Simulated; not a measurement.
# Charge state +2 of Si_i (4-fold void) in SiC (P6_3mc), part 2 of 2

Wanted: the geometry of Si_i (4-fold void) at charge +2 in SiC (P6_3mc), and the states that it brings. We take a cell of 108 host atoms with 1 Si put in.

Plane-wave PAW DFT, r2SCAN; relaxation and single points of a defect supercell at fixed charge in a uniform background.

So far. Step 2 (Geometry, r2SCAN): Among the atoms that came to bonding distance: Si102–Si49 2.51 Å (from 3.08); Si102–Si54 2.36 Å (from 3.08); Si102–Si85 2.52 Å (from 3.08).

## (3) Single point on the relaxed structure

Level of this step: plane-wave PAW DFT, r2SCAN; single point of a charged defect supercell on the structure relaxed with r2SCAN; PAW set soft_1.

Defect states can disperse in a cell of this size, so the energy is taken again at a 2×2×2 shifted mesh, on the relaxed structure. This run also reports how far each state near the gap is spread, and the spin density at the nuclei.

The sampling is now a 2×2×2 shifted mesh.

File qp2_M2.point/input.yaml:

```yaml
crystal:
  checkpoint: "../qp2_M2.relax.run"
  host: checkpoint
total_charge: 2
basis:
  ecutwfc: 500
  xc_grid: 2
hamiltonian:
  xc: r2scan
  pseudopotentials: { kind: paw, paw: { folder: soft_1 } }
kpoints:
  mp_grid: { grid: [2, 2, 2], shift: [0.5, 0.5, 0.5] }
magnetization:
  spin_polarized: true
  initial_magnetization: 2
  spin_locking: { lock_magnetization: hard }
scf:
  occupations: { method: fermi_dirac, width: 0.01 }
  max_iter: 60
output:
  forces: true
  eigenvalues: true
  charged_corrections:
    epsilon: [7.09, 7.09, 7.35]
    static_epsilon: [10.43, 10.43, 10.95]
    defect_position: [0.666667, 0.666667, 0.124613]
  eigenstates: { localisation: true }
  populations: true
  efg: {}
checkpoint:
  read: "../qp2_M2.relax.run"
  write: "../qp2_M2.point.run"
  compress: false
  write_wavefunctions: false
  write_every: 100000
```

The run is started by

```bash
> dft run input.yaml --threads 4 --pin off --max-ram 15073MiB --backend cpu --events-out ev --progress --plain --runs-dir out
```

Numbers of over 12 decimals in the logs are rounded to 6 here.

The log of the run:

```text
[...]
crystal.checkpoint: the structure is that of <dir>, a `relax` run, at its step 19: its result, under r2scan at a charge of 2 e; 109 atoms read, 0 with a starting moment; crystal.structure_sha256 for this input is
[...]
Crystal: 109 atoms, lattice volume = 1116.095 Å³
Basis set: ecut = 500 eV, 28399 PW (Γ), exchange–correlation on 144×144×240 points (8 copies of the dense FFT grid, shifted against one another)
Bands: 327, of which v1, the nominal top of the filled ones, is band 217 counted from 1 (216 counted from 0)
Symmetry: 1 space group operations
[...]
k-points: 4 of 8 (time reversal used)
[...]
Stability of the state it starts from, as read at its close in the collinear treatment: not read, because the mixer in use, unlike msr1, does not test its closes by its own steps (another_mixer); its run was given moments
Starting moments: Σ|m| = 2 μB on 109 of 109 sites; this step starts from the density that it was given
[...]
SCF iter  10: F=-48783.511159 eV  HF=-48783.511159 eV  |F-HF|=3.38e-9  |Δ(HF+E_count)|=   9.07e-9  Δρ=6.82e-7 (↑6.70e-7 ↓6.82e-7)  dr2=1.39e-8  dr2_τ=7.10e-11  dr2_m=3.23e-10  M=2.000 μB ∫|m|=2.176 μB  ethr=1.25e-11  ⟨swp⟩=3.5  Hψ=6126  notcnv=0
SCF 1 converged in 10 iterations: F = -48783.511159 eV  dr2 = 1.39e-8
[...]
this state was not tested for a lower state beside it, because the mixer in use, unlike msr1, does not test its closes by its own steps (another_mixer; see scf.mixing.algorithm and scf.lower_state_search)
SCF converged after 10 iterations
Magnetization: 2.0000 μB (218.0000 up, 216.0000 down)
Absolute magnetization: 2.1793 μB (∫|ρ↑−ρ↓|, with the PAW one-centre terms)
[...]
Per-site moments (μB) at R_I (Å): [(0.011327, 0.772421), (0.000230802, 0.774391), (6.864719874661068e-5, 0.773204), [... 106 left out ...]
Free energy (F): -48783.511159 eV
[...]
Internal energy: -48783.511159 eV  (E = F + TS)
E sigma→0 (E₀):  -48783.511159 eV
Fermi energy:    10.829880 (↑ 11.341205, ↓ 10.386687) eV
[...]
--- Forces (eV/Å), atoms counted from 1 ---
  atom   1  Si     0.03037393    -0.06309076     0.05095036
  atom   2  Si    -0.03912185     0.02808090     0.01286321
  [... 49 atoms left out ...]
  atom  52  Si    -0.01767175     0.05611054     0.02735000
  [... 5 atoms left out ...]
  atom  58  C      0.03776071    -0.00493638    -0.06082043
  [... 1 atom left out ...]
  atom  60  C      0.13085027    -0.01190228     0.04160095
  [... 9 atoms left out ...]
  atom  70  C      0.04989822    -0.01033337    -0.04142654
  [... 17 atoms left out ...]
  atom  88  Si    -0.06372085     0.03898333     0.04536166
  [... 7 atoms left out ...]
  atom  96  C     -0.06870674     0.02436138    -0.10659857
  [... 3 atoms left out ...]
  atom 100  Si    -0.05271459    -0.01492026    -0.02170273
  [... 5 atoms left out ...]
  atom 106  C      0.01089291    -0.03852767    -0.06199339
  [... 1 atom left out ...]
  atom 108  C      0.01211237    -0.12878986     0.09395838
  atom 109  Si    -0.05808276     0.00681691    -0.00011132
  max |Σ_I F_I| component: 1.05e-2 eV/Å
--- PAW observables at the nuclei: V_zz in 10²¹ V/m², potentials from the cell's mean, atoms counted from 1 ---
  [... 102 lines on atoms farther from the defect left out ...]
  atom  52  Si V_zz =    +4.648389   η = 0.2879   by run symmetry: allowed
            electrostatic potential = -1361.188981 V   contact ρ = 12850.961858 e/Å³   contact ρ_s (e/Å³): all electrons +0.187620, valence +0.197226
  [... 10 lines on atoms farther from the defect left out ...]
  atom  58  C  V_zz =    +0.154897   η = 0.8530   by run symmetry: allowed
[...]
atom  60  C  V_zz =    -1.406884   η = 0.6465   by run symmetry: allowed
[...]
atom  70  C  V_zz =    -0.404999   η = 0.6593   by run symmetry: allowed
[...]
atom  88  Si V_zz =    +4.532646   η = 0.3196   by run symmetry: allowed
[...]
atom  96  C  V_zz =    -1.417099   η = 0.6879   by run symmetry: allowed
[...]
atom 100  Si V_zz =    -3.045929   η = 0.8332   by run symmetry: allowed
[...]
atom 106  C  V_zz =    -0.402998   η = 0.7538   by run symmetry: allowed
[...]
atom 108  C  V_zz =    +0.818269   η = 0.1254   by run symmetry: allowed
[...]
atom 109  Si V_zz =    +5.045601   η = 0.8001   by run symmetry: allowed
[...]
F Makov-Payne    = n/a  (the rows are of the electrons' constant alone; dft place-levels tells what screens the charge)
[...]
--- Band table (eV; the first three rows and the last of 8) ---
[...]
[... further k-points left out ...]
--- Löwdin populations: 109 sites ---
  site symbol       q [e]    m [muB]
     0     Si      2.9284     0.0291
     1     Si      2.9153     0.0005
  [... 49 atoms left out ...]
    51     Si      2.9506     0.0199
  [... 5 atoms left out ...]
    57      C      4.9631     0.0294
  [... 1 atom left out ...]
    59      C      4.8900     0.0551
  [... 9 atoms left out ...]
    69      C      4.9478     0.0382
  [... 17 atoms left out ...]
    87     Si      2.9496     0.0193
  [... 7 atoms left out ...]
    95      C      4.8894     0.0561
  [... 3 atoms left out ...]
    99     Si      2.9380     0.0110
  [... 5 atoms left out ...]
   105      C      4.9483     0.0398
  [... 1 atom left out ...]
   107      C      4.9704     0.0371
   108     Si      3.0701     0.4560
  spilling = 0.010704 (of n_electrons = 434.000000)
```

It took 6.9 min on 4 threads of Arm Neoverse V2, shared host; peak memory 9.2 GiB.

Under r2SCAN at a 2×2×2 shifted mesh the largest force component on this structure is 0.13 eV/Å, so it isn't at rest in these settings.

States next to the filling edge at the first k-point, on the run's own zero (eigenstates.tsv). The participation number counts the atoms that a state is spread over, of 109; bands count from 0.

```csv
spin,band,energy (eV),occupation,participation,largest share on,share
down,210,8.883,1.00,56.3,C47,0.03
down,211,8.919,1.00,59.0,C105,0.04
down,212,9.086,1.00,68.9,C44,0.03
down,213,9.128,1.00,67.6,C20,0.03
down,214,9.209,1.00,61.4,C68,0.03
down,215,9.344,1.00,67.8,C95,0.03
down,216,11.368,0.00,14.8,Si102,0.22
down,217,11.531,0.00,17.5,Si109,0.20
down,218,12.491,0.00,88.4,Si102,0.03
down,219,12.529,0.00,73.9,Si49,0.03
down,220,12.690,0.00,90.2,Si102,0.02
up,212,9.070,1.00,69.4,C44,0.03
up,213,9.113,1.00,67.8,C20,0.03
up,214,9.196,1.00,61.6,C68,0.03
up,215,9.330,1.00,65.8,C95,0.03
up,216,10.349,1.00,13.8,Si102,0.22
up,217,10.472,1.00,14.6,Si109,0.22
up,218,12.422,0.00,95.6,Si102,0.02
up,219,12.488,0.00,75.2,Si49,0.03
up,220,12.640,0.00,88.4,Si102,0.03
up,221,12.785,0.00,74.9,Si109,0.03
up,222,12.996,0.00,84.6,Si102,0.04
```

Under r2SCAN at the first k-point of a 2×2×2 shifted mesh, the highest filled state is spin up, spread over 15 of 109 atoms, and the lowest empty one, 0.90 eV above it, is spin down, spread over 15 of 109 atoms.

Valence electrons by atom (Löwdin), nearest atoms first, with the excess over far atoms of the same element, which can also hold differences between inequivalent host sites (the log counts sites from 0):

```csv
atom,distance from the centre (Å),electrons,excess
Si109,0.94,3.070,0.143
Si52,1.91,2.951,0.024
Si88,1.91,2.950,0.023
Si100,2.06,2.938,0.011
C96,2.16,4.889,-0.080
C60,2.16,4.890,-0.080
C106,2.22,4.948,-0.021
C58,2.22,4.963,-0.006
```

The largest moments in the atoms' spheres: Si102 0.12, Si109 0.10, C96 0.04, C60 0.04, C91 0.04, C55 0.03 μB.

Contact couplings A = (2/3) μ0 ge μB gN μN ρs / (2S h), for each element's most abundant magnetic isotope:

```csv
atom,isotope,distance from the centre (Å),contact spin density (e/Å³),A (MHz)
Si102,29Si,2.87,8.42,-554.5
Si109,29Si,0.94,4.27,-280.9
Si1,29Si,6.44,0.417,-27.4
Si73,29Si,6.44,0.408,-26.9
Si54,29Si,3.67,0.322,-21.2
C91,13C,4.86,0.227,18.9
C55,13C,4.85,0.227,18.9
Si90,29Si,3.67,0.276,-18.2
Si100,29Si,2.06,0.273,-17.9
C96,13C,2.16,0.211,17.6
```

From the caveats of place-levels on the r2SCAN run of this state at a 2×2×2 shifted mesh, each cut to its opening words:

- charge +2 (2 μB): it parts from the run at its places by a charge that spreads by about 1.9 Å along one vector (1.4 Å or more is wide), by the spins about the atoms, where the [...]
- charge +2 (2 μB): its alignment with the host at atomic sites is doubtful: a part of the defect, Si at [0.5929, 0.5213, 0.9506], stands 2.87 Å off the defect's place or the [...]
- charge +2 (2 μB): the far atoms show a dipole or second moment of the defect's charge, for which the correction takes or leaves out 0.331 eV: further moments aren't read, and [...]
- charge +2 (2 μB): flagged: stability check not made

## (4) Results

```
charge                                                                 : +2
total moment                                                           : 2.00 μB, locked in the input
energy over the lowest state of this charge, uncorrected               : 0.44 eV
energy gained in the first finished relaxation of this state as set up : 10.16 eV, from the start as set up
largest displacement from the places given at the start                : 1.38 Å
neighbours of Si109                                                    : C 1.76, C 1.91, C 1.92, Si 2.21, Si 2.39, Si 2.50, Si 2.51 Å
correction by place-levels, image charge and alignment (r2SCAN)        : 1.20 eV
highest filled state at the first k-point                              : spin up, spread over 15 of 109 atoms
lowest empty state at the first k-point                                : 0.90 eV above it, spin down, spread over 15 of 109 atoms
largest contact hyperfine coupling                                     : -555 MHz (29Si, Si102)
```

What this shows: At charge +2 the cell relaxes by 10.16 eV from its start (a figure that depends in part on that start) in its first finished relaxation; after the last one (r2SCAN) atoms stand up to 1.38 Å from the places given at the start; at the first k-point the highest filled state is spread over 15 of 109 atoms and the lowest empty one lies 0.90 eV above it. place-levels (r2SCAN) holds charge +2 at 0 μB (lowest) and 2 μB (0.51 eV over the lowest), and puts (+3/+2) at 1.42 eV and (+2/+1) at 1.73 eV (no change of the lowest state) above the valence top, with a gap of 2.37 eV. Another run of this charge, with another spin or start, lies 0.44 eV lower under r2SCAN at a 2×2×2 shifted mesh, so this is not the ground state. The energy fell by 10.164 eV from the randomly displaced start; against the sites as typed, Si102 ends farthest off, by 1.38 Å, once the mean shift is taken out. Si109 ends 0.94 Å from where it was put, so the defect's name tells the start alone. Limits: r2SCAN makes the gap too small and tends to spread out bound carriers; force components of up to 0.13 eV/Å remain in a run at the final settings.

[Logs are printed without paths, hosts, clocks, repeated set-up lines and the standing remarks that a program may print on its own settings, such as how far it seeks lower states.]

[Hosts, paths, dates, database ids (printed as entryN), source tags and the programs' standing remarks are cut or masked in the printed files.]

[A defect's name tells the site on which it was built; relaxed atoms can leave that site.]

[For some hosts the program warned that the k-mesh of the response run may be too coarse for force constants and the static dielectric constant; such warnings are not shown here.]
